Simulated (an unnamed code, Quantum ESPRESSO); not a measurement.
**Optical response of a layer of C**

Aim: how much light one layer of C absorbs, and at which energies. The cell is first relaxed with the unnamed code.

Program: Quantum ESPRESSO 7.5. Level of theory: DFT, PBE, plane waves with norm-conserving potentials (PseudoDojo), scalar-relativistic, independent-particle optical response without local fields and without the non-local commutator. Results are calculated unless marked as measured.

### Step 1. The structure

The cell holds 2 atoms: 2 C. Its edges and angles: a = 2.470 Å, b = 2.470 Å, c = 23.868 Å, α = 90.0°, β = 90.0°, γ = 60.0°. It derives from C. One layer cut from layered C. Vacuum lies along c. The height across the vacuum is the one that the program set for its solve, not the one typed.

### Step 2. Relaxation

The structure was built or cut out here, so it is relaxed before any spectrum is computed.

This step: DFT, PBE, plane-wave PAW, default files, scalar-relativistic, relaxation (unnamed code).

Contents of input.yaml:

```yaml
crystal:
  lattice:
    - [2.4700000015, 0.0, 0.0]
    - [1.2350000008, 2.1390827487, 0.0]
    - [0.0, 0.0, 16.03395]
  atoms:
    - { symbol: C, position: [0.0, 0.0, 0.49894131] }
    - { symbol: C, position: [0.6666666667, 0.6666666667, 0.50105869] }
  periodic: [true, true, false]
kpoints:
  mp_grid: { grid: [10, 10, 1] }
scf:
  occupations: { method: fermi_dirac, width: 0.05 }
hamiltonian:
  xc: pbe
output:
  forces: true
  stress: true
relax:
  f_tol: 0.02
  max_steps: 50
  cell: {}
```

Run with:

```
dft run input.yaml --threads 4 --pin off --max-ram 8192MiB --backend cpu --events-out ev --progress --plain --runs-dir out
```

Numbers of over 12 decimals in the logs are rounded to 6 here.

What it wrote:

```text
Warning: crystal.periodic: the lattice vector that does not repeat stood 0.000° off the slab's normal, 16.034 Å along it as the deck builds it. The run solves the slab on a vector along the normal, 23.868 Å long, with every atom where it was (on the deck's vector they left 16.00 Å outside them, and the widest stretch free of ions among them is 0.03 Å). A fractional position that the run reports is one of the run's ce [...]
crystal.periodic: the lattice vector that does not repeat stood 0.000° off the slab's normal, 16.034 Å along it as the deck builds it. The run solves the slab on a vector along the normal, 23.868 Å long, with every atom where it was (on the deck's vector they left 16.00 Å outside them, and the widest stretch free of ions among them is 0.03 Å). A fractional position that the run reports is one of the run's cell, which [...]
Engine: dft, aarch64-unknown-linux-gnu
Pseudopotentials: kind: paw
Pseudopotential: C, paw, valence charge 4, recommended cutoff 420 eV (normal), C.paw
Functional definition: PBE
  parameter kappa = 0.804
  parameter beta = 0.066725
  exchange = pbe_x(kappa = kappa, mu = beta*pi^2/3)
  correlation = pbe_c(beta = beta)
Crystal: 2 atoms, lattice volume = 126.107 Å³
Basis set: ecut = 420 eV, 2365 PW (Γ), exchange–correlation on 36×36×320 points (8 copies of the dense FFT grid, shifted against one another)
Bands: 8, of which v1, the nominal top of the filled ones, is band 4 counted from 1 (3 counted from 0)
Symmetry: 12 space group operations
Space group: P-3m1 (ITA 164), of the structure as read, at distance tolerance 5.0e-5 Å
k-points: 14 of 100
Non-local potential: C, projectors of the file, l = 0: 2, l = 1: 2, l = 2: 1
PAW form: soft (Blöchl's): semilocal exchange-correlation on the pseudo side does not see the compensation charge
PAW one-centre angular grid: C, 110 points (default); XC on 64 Gauss nodes
Initial density: superposition of atomic densities (neutral atoms: chi_scale 0, normalization atom), corrected by the library's trained network
Initial wavefunctions: pseudopotential atomic-orbital guess
Functional: x = pbe(κ = 0.804, μ = 0.219515), c = pbe(β = 0.066725)
SCF iter   1: F=—  HF=-501.880021 eV  |F-HF|=—  |Δ(HF+E_count)|=         —  Δρ=1.61e-3  dr2=2.84e-3  ethr=1.77e-3  ⟨swp⟩=8.2  Hψ=1091  notcnv=0
preconditioner: auto → none  [insulator: Δε(μ)=2.021 eV  Ē_g=16.243 eV  σ=0.050 eV  W_gap=1.00  n_scr=12 (ndim 8)  ℏωp=9.4 eV  f_vac=0.814  D(μ)=0.00/eV (n_scr^D=0)  ε∞_Penn≈1.3]
SCF iter   2: F=—  HF=-501.879536 eV  |F-HF|=—  |Δ(HF+E_count)|=   4.85e-4  Δρ=7.46e-4  dr2=3.49e-4  ethr=3.55e-5  ⟨swp⟩=2.9  Hψ=350  notcnv=0
SCF iter   3: F=—  HF=-501.879712 eV  |F-HF|=—  |Δ(HF+E_count)|=   1.76e-4  Δρ=1.44e-4  dr2=8.80e-6  ethr=4.36e-6  ⟨swp⟩=3.9  Hψ=265  notcnv=0
SCF iter   4: F=—  HF=-501.879812 eV  |F-HF|=—  |Δ(HF+E_count)|=   1.00e-4  Δρ=2.56e-5  dr2=6.23e-7  ethr=1.10e-7  ⟨swp⟩=3.6  Hψ=284  notcnv=0
iter 5 did not close the SCF: its close was put off for the readings that it lacked (scf_convergence_deferred on its scf_iter line)
SCF iter   5: F=-501.879815 eV  HF=-501.879815 eV  |F-HF|=2.59e-8  |Δ(HF+E_count)|=   3.04e-6  Δρ=4.07e-6  dr2=1.38e-8  ethr=7.79e-9  ⟨swp⟩=3.4  Hψ=261  notcnv=0
SCF iter   6: F=-501.879815 eV  HF=-501.879815 eV  |F-HF|=6.01e-11  |Δ(HF+E_count)|=   2.85e-8  Δρ=2.72e-7  dr2=5.96e-11  ethr=1.72e-10  ⟨swp⟩=3.2  Hψ=488  notcnv=0
SCF 1 converged in 6 iterations: F = -501.879815 eV  dr2 = 5.96e-11
  greatest PAW one-centre occupation: 0.671 electrons in one spin orbital (limit 2), on the C atom at site 1 (counted from 0), in its partial waves of l = 0
relax step   1: F+E_penalty+E_count = -501.87981515 eV  Δ(F+E_penalty+E_count) = +0.000e0 eV  max|allowed force component| = 5.715e-1 eV/Å  Δτ_max = 0.0000 Å  P = -0.615 N/m  Ω = 126.107 Å³  fix = [c, alpha, beta]  reactions: c -0.000 N/m  (6 SCF iters, dr2 threshold 1.00e-7 eV, accepted)
Crystal: 2 atoms, lattice volume = 126.014 Å³
Initial density: handed on by an earlier stage of this run
Initial wavefunctions: those handed on with the density
iter 1 solved again at ethr=1.96e-5 eV; its pass at ethr=3.10e-3 eV (dr2=1.57e-3 eV) is discarded
SCF iter   1: F=—  HF=-501.888800 eV  |F-HF|=—  |Δ(HF+E_count)|=         —  Δρ=2.07e-3  dr2=1.56e-3  ethr=1.96e-5  ⟨swp⟩=3.0  Hψ=1034  notcnv=0
preconditioner: auto → none  [insulator: Δε(μ)=2.028 eV  Ē_g=16.216 eV  σ=0.050 eV  W_gap=1.00  n_scr=12 (ndim 8)  ℏωp=9.4 eV  f_vac=0.822  D(μ)=0.00/eV (n_scr^D=0)  ε∞_Penn≈1.3]
SCF iter   2: F=—  HF=-501.888594 eV  |F-HF|=—  |Δ(HF+E_count)|=   2.06e-4  Δρ=9.02e-4  dr2=2.48e-4  ethr=1.95e-5  ⟨swp⟩=1.6  Hψ=122  notcnv=0
SCF iter   3: F=—  HF=-501.888645 eV  |F-HF|=—  |Δ(HF+E_count)|=   5.15e-5  Δρ=1.09e-4  dr2=6.82e-6  ethr=3.10e-6  ⟨swp⟩=2.6  Hψ=173  notcnv=0
SCF iter   4: F=—  HF=-501.888649 eV  |F-HF|=—  |Δ(HF+E_count)|=   4.10e-6  Δρ=6.21e-5  dr2=3.00e-6  ethr=8.53e-8  ⟨swp⟩=3.3  Hψ=200  notcnv=0
SCF iter   5: F=—  HF=-501.888648 eV  |F-HF|=—  |Δ(HF+E_count)|=   1.01e-6  Δρ=2.86e-5  dr2=6.15e-7  ethr=3.75e-8  ⟨swp⟩=2.1  Hψ=142  notcnv=0
SCF iter   6: F=-501.888648 eV  HF=-501.888648 eV  |F-HF|=5.90e-9  |Δ(HF+E_count)|=   2.17e-7  Δρ=3.98e-6  dr2=1.14e-8  ethr=2.50e-9  ⟨swp⟩=5.9  Hψ=411  notcnv=0
SCF 2 converged in 6 iterations: F = -501.888648 eV  dr2 = 1.14e-8
relax step   2: F+E_penalty+E_count = -501.88864802 eV  Δ(F+E_penalty+E_count) = -8.833e-3 eV  max|allowed force component| = 1.869e-1 eV/Å  Δτ_max = 0.0225 Å  P = -0.460 N/m  Ω = 126.014 Å³  energy of the carried Pulay correction = +4.173e-5 eV  fix = [c, alpha, beta]  reactions: c -0.000 N/m  (6 SCF iters, dr2 threshold 2.00e-7 eV, accepted)
Crystal: 2 atoms, lattice volume = 125.543 Å³
iter 1 solved again at ethr=5.93e-6 eV; its pass at ethr=3.10e-3 eV (dr2=4.74e-4 eV) is discarded
SCF iter   1: F=—  HF=-501.890122 eV  |F-HF|=—  |Δ(HF+E_count)|=         —  Δρ=6.92e-4  dr2=3.95e-4  ethr=5.93e-6  ⟨swp⟩=3.2  Hψ=881  notcnv=0
preconditioner: auto → none  [insulator: Δε(μ)=2.038 eV  Ē_g=16.272 eV  σ=0.050 eV  W_gap=1.00  n_scr=12 (ndim 8)  ℏωp=9.4 eV  f_vac=0.822  D(μ)=0.00/eV (n_scr^D=0)  ε∞_Penn≈1.3]
SCF iter   2: F=—  HF=-501.889988 eV  |F-HF|=—  |Δ(HF+E_count)|=   1.35e-4  Δρ=2.58e-4  dr2=3.15e-5  ethr=4.94e-6  ⟨swp⟩=2.9  Hψ=176  notcnv=0
SCF iter   3: F=—  HF=-501.889983 eV  |F-HF|=—  |Δ(HF+E_count)|=   4.08e-6  Δρ=5.26e-5  dr2=7.32e-7  ethr=3.94e-7  ⟨swp⟩=2.9  Hψ=189  notcnv=0
SCF iter   4: F=-501.889984 eV  HF=-501.889984 eV  |F-HF|=1.33e-9  |Δ(HF+E_count)|=   6.32e-7  Δρ=5.31e-6  dr2=1.42e-8  ethr=2.50e-9  ⟨swp⟩=6.1  Hψ=433  notcnv=0
SCF 3 converged in 4 iterations: F = -501.889984 eV  dr2 = 1.42e-8
  greatest PAW one-centre occupation: 0.673 electrons in one spin orbital (limit 2), on the C atom at site 1 (counted from 0), in its partial waves of l = 0
relax step   3: F+E_penalty+E_count = -501.88998410 eV  Δ(F+E_penalty+E_count) = -1.336e-3 eV  max|allowed force component| = 2.425e-3 eV/Å  Δτ_max = 0.0056 Å  P = +0.325 N/m  Ω = 125.543 Å³  energy of the carried Pulay correction = +2.543e-4 eV  fix = [c, alpha, beta]  reactions: c +0.000 N/m  (4 SCF iters, dr2 threshold 2.00e-7 eV, accepted)
[...]
relax step   4: F+E_penalty+E_count = -501.88997564 eV  Δ(F+E_penalty+E_count) = +8.461e-6 eV  max|allowed force component| = 1.192e-4 eV/Å  Δτ_max = 0.0001 Å  P = -0.012 N/m  Ω = 125.744 Å³  energy of the carried Pulay correction = +1.637e-4 eV  fix = [c, alpha, beta]  reactions: c -0.000 N/m  (3 SCF iters, dr2 threshold 2.00e-7 eV, accepted)
Initial wavefunctions: pseudopotential atomic-orbital guess (no wavefunctions were taken with the density)
iter 1 solved again at ethr=2.71e-7 eV; its pass at ethr=3.10e-3 eV (dr2=2.17e-5 eV) is discarded
SCF iter   1: F=—  HF=-501.889829 eV  |F-HF|=—  |Δ(HF+E_count)|=         —  Δρ=1.19e-5  dr2=5.40e-8  ethr=2.71e-7  ⟨swp⟩=4.8  Hψ=1568  notcnv=0
preconditioner: auto → none  [insulator: Δε(μ)=2.034 eV  Ē_g=16.228 eV  σ=0.050 eV  W_gap=1.00  n_scr=12 (ndim 8)  ℏωp=9.4 eV  f_vac=0.822  D(μ)=0.00/eV (n_scr^D=0)  ε∞_Penn≈1.3]
SCF iter   2: F=—  HF=-501.889828 eV  |F-HF|=—  |Δ(HF+E_count)|=   3.44e-7  Δρ=5.86e-6  dr2=1.27e-8  ethr=6.75e-10  ⟨swp⟩=2.7  Hψ=183  notcnv=0
SCF iter   3: F=—  HF=-501.889828 eV  |F-HF|=—  |Δ(HF+E_count)|=   1.44e-8  Δρ=2.79e-7  dr2=2.98e-11  ethr=1.59e-10  ⟨swp⟩=2.2  Hψ=173  notcnv=0
SCF iter   4: F=-501.889828 eV  HF=-501.889828 eV  |F-HF|=5.68e-12  |Δ(HF+E_count)|=  2.51e-11  Δρ=5.38e-8  dr2=1.12e-12  ethr=1.00e-12  ⟨swp⟩=8.7  Hψ=575  notcnv=0
SCF 5 converged in 4 iterations: F = -501.889828 eV  dr2 = 1.12e-12
relax step   5: F+E_penalty+E_count = -501.88982846 eV  Δ(F+E_penalty+E_count) = +1.472e-4 eV  max|allowed force component| = 1.217e-4 eV/Å  Δτ_max = 0.0000 Å  P = -0.017 N/m  Ω = 125.744 Å³  fix = [c, alpha, beta]  reactions: c -0.000 N/m  stress off target by 1.71e-2 N/m on what of the cell is left free  SCF on the basis re-selected at this cell (its energy is not comparable with the rows above)  (4 SCF iters)
basis re-selected at this cell: Δ(F+E_penalty+E_count) = +1.472e-4 eV, ΔP = -0.006 N/m vs the last step (what re-selecting the basis moved, of the pressure what is left beyond the Pulay correction that the steps carried, after the strain that the cell walked since its last selection, with what the two solves' SCF thresholds leave and, on support functions, any second-order correction that the steps lacked; it is no m [...]
SCF converged after 4 iterations
Free energy (F): -501.889828 eV
Harris-Foulkes:  -501.889828 eV  (|F-HF|=5.68e-12)
Internal energy: -501.889828 eV  (E = F + TS)
E sigma→0 (E₀):  -501.889828 eV
Fermi energy:    -4.253787 eV
--- Per-component energies (eV) ---
  E_band       = -107.165241
  E_kinetic    = 181.597609
  E_local      = -6158.971922  (includes V_loc(G=0)·N_el)
  E_nonlocal   = 54.567289
  E_hartree    = 2973.984466
  E_xc         = -95.914528
  E_vxc        = -118.733158  (∫ρ·V_xc dr)
  E_paw        = -198.677168  (= ΣΔE_a)
  E_vpaw       = -13.594023  (= ΣTr[D̂ρ^β])
  E_aug_tail   = 0.000015  (compensation charges beyond the density's cutoff)
  E_ewald      = 2741.524411
  E_smearing   = -0.000000  (= −TS)
  E_closure    = 0.000000  (closes the sum)
  Σ components = -501.889828   (vs F -501.889828, Δ=0.00e0)
--- Forces (eV/Å), atoms counted from 1 ---
  atom   1  C      0.00000000     0.00000000    -0.00012174
  atom   2  C      0.00000000     0.00000000     0.00012174
  max |Σ_I F_I| component: 2.04e-16 eV/Å
--- 2D stress c σ (N/m, compression-positive) ---
       -0.017082       0.000000       0.000000
        0.000000      -0.017082       0.000000
        0.000000       0.000000      -0.000000
  P = ½ c Tr σ = -0.0171 N/m
--- Relaxed structure (4 steps of the walk, 4 accepted, 1 SCFs on fresh bases) ---
  F+E_penalty+E_count = -501.88982846 eV   max|allowed force component| = 1.217e-4 eV/Å   (the final SCF, on the basis selected at the relaxed cell)
  cell:  # Å, volume = 125.7437 Å³
    - [2.466441, -2.88259947037871e-11, 0]
    - [1.233221, 2.136001, 0]
    - [0, 0, 23.867900]
  atoms:
    - { symbol: C, position: [-9.527120430416927e-18, -4.278984573968418e-17, 0.335890] }
    - { symbol: C, position: [0.666667, 0.666667, 0.335889] }
```

It took 1.4 s on 4 threads of Arm Neoverse V2, shared host; peak memory 0.33 GiB; 4.1 s of CPU time.

With the open boundary the program solves in a cell lengthened to 23.9 Å along the normal; volumes below are of that cell.

Step by step:

| step | energy less that of the first step (eV) | largest force component (eV/Å) | volume (Å³) |
| --- | --- | --- | --- |
| 1 | 0.0000 | 0.5715 | 126.11 |
| 2 | -0.0088 | 0.1869 | 126.01 |
| 3 | -0.0102 | 0.0024 | 125.54 |
| 4 | -0.0102 | 0.0001 | 125.74 |
| 5* | -0.0100 | 0.0001 | 125.74 |

Relaxation steps marked * repeat the geometry before them on a plane-wave basis chosen anew for their cell, so energy and pressure can jump there.

Forces are held to the 12 operations that the run works with; a distortion that breaks them can't arise in this run.

| cell as run | before | after | change |
| --- | --- | --- | --- |
| a (Å) | 2.470 | 2.466 | -0.1 % |
| b (Å) | 2.470 | 2.466 | -0.1 % |

The atoms that moved most (Å, along periodic axes as changes of fractional coordinates times the final cell, across vacuum about the mean position):

| atom | dx | dy | dz | length |
| --- | --- | --- | --- | --- |
| C1 | 0.000 | 0.000 | 0.017 | 0.017 |
| C2 | 0.000 | 0.000 | -0.017 | 0.017 |

The relaxed structure:

```xyz
2
Lattice="2.4664 0.0000 0.0000 1.2332 2.1360 0.0000 0.0000 0.0000 23.8679" Properties=species:S:1:pos:R:3
C     0.0000    0.0000    8.0170
C     2.4664    1.4240    8.0170
```

The relaxation ends with a largest force component of 1.2e-4 eV/Å.

(Part 1 of 3 ends here.)

[Machine, clock, banner and «Message from routine» lines are left out of the logs.]

[Logs are printed without paths, hosts, clocks, repeated set-up lines and the standing remarks that a program may print on its own settings, such as how far it seeks lower states.]

[Hosts, paths, dates, database ids (printed as entryN), source tags and the programs' standing remarks are cut or masked in the printed files.]
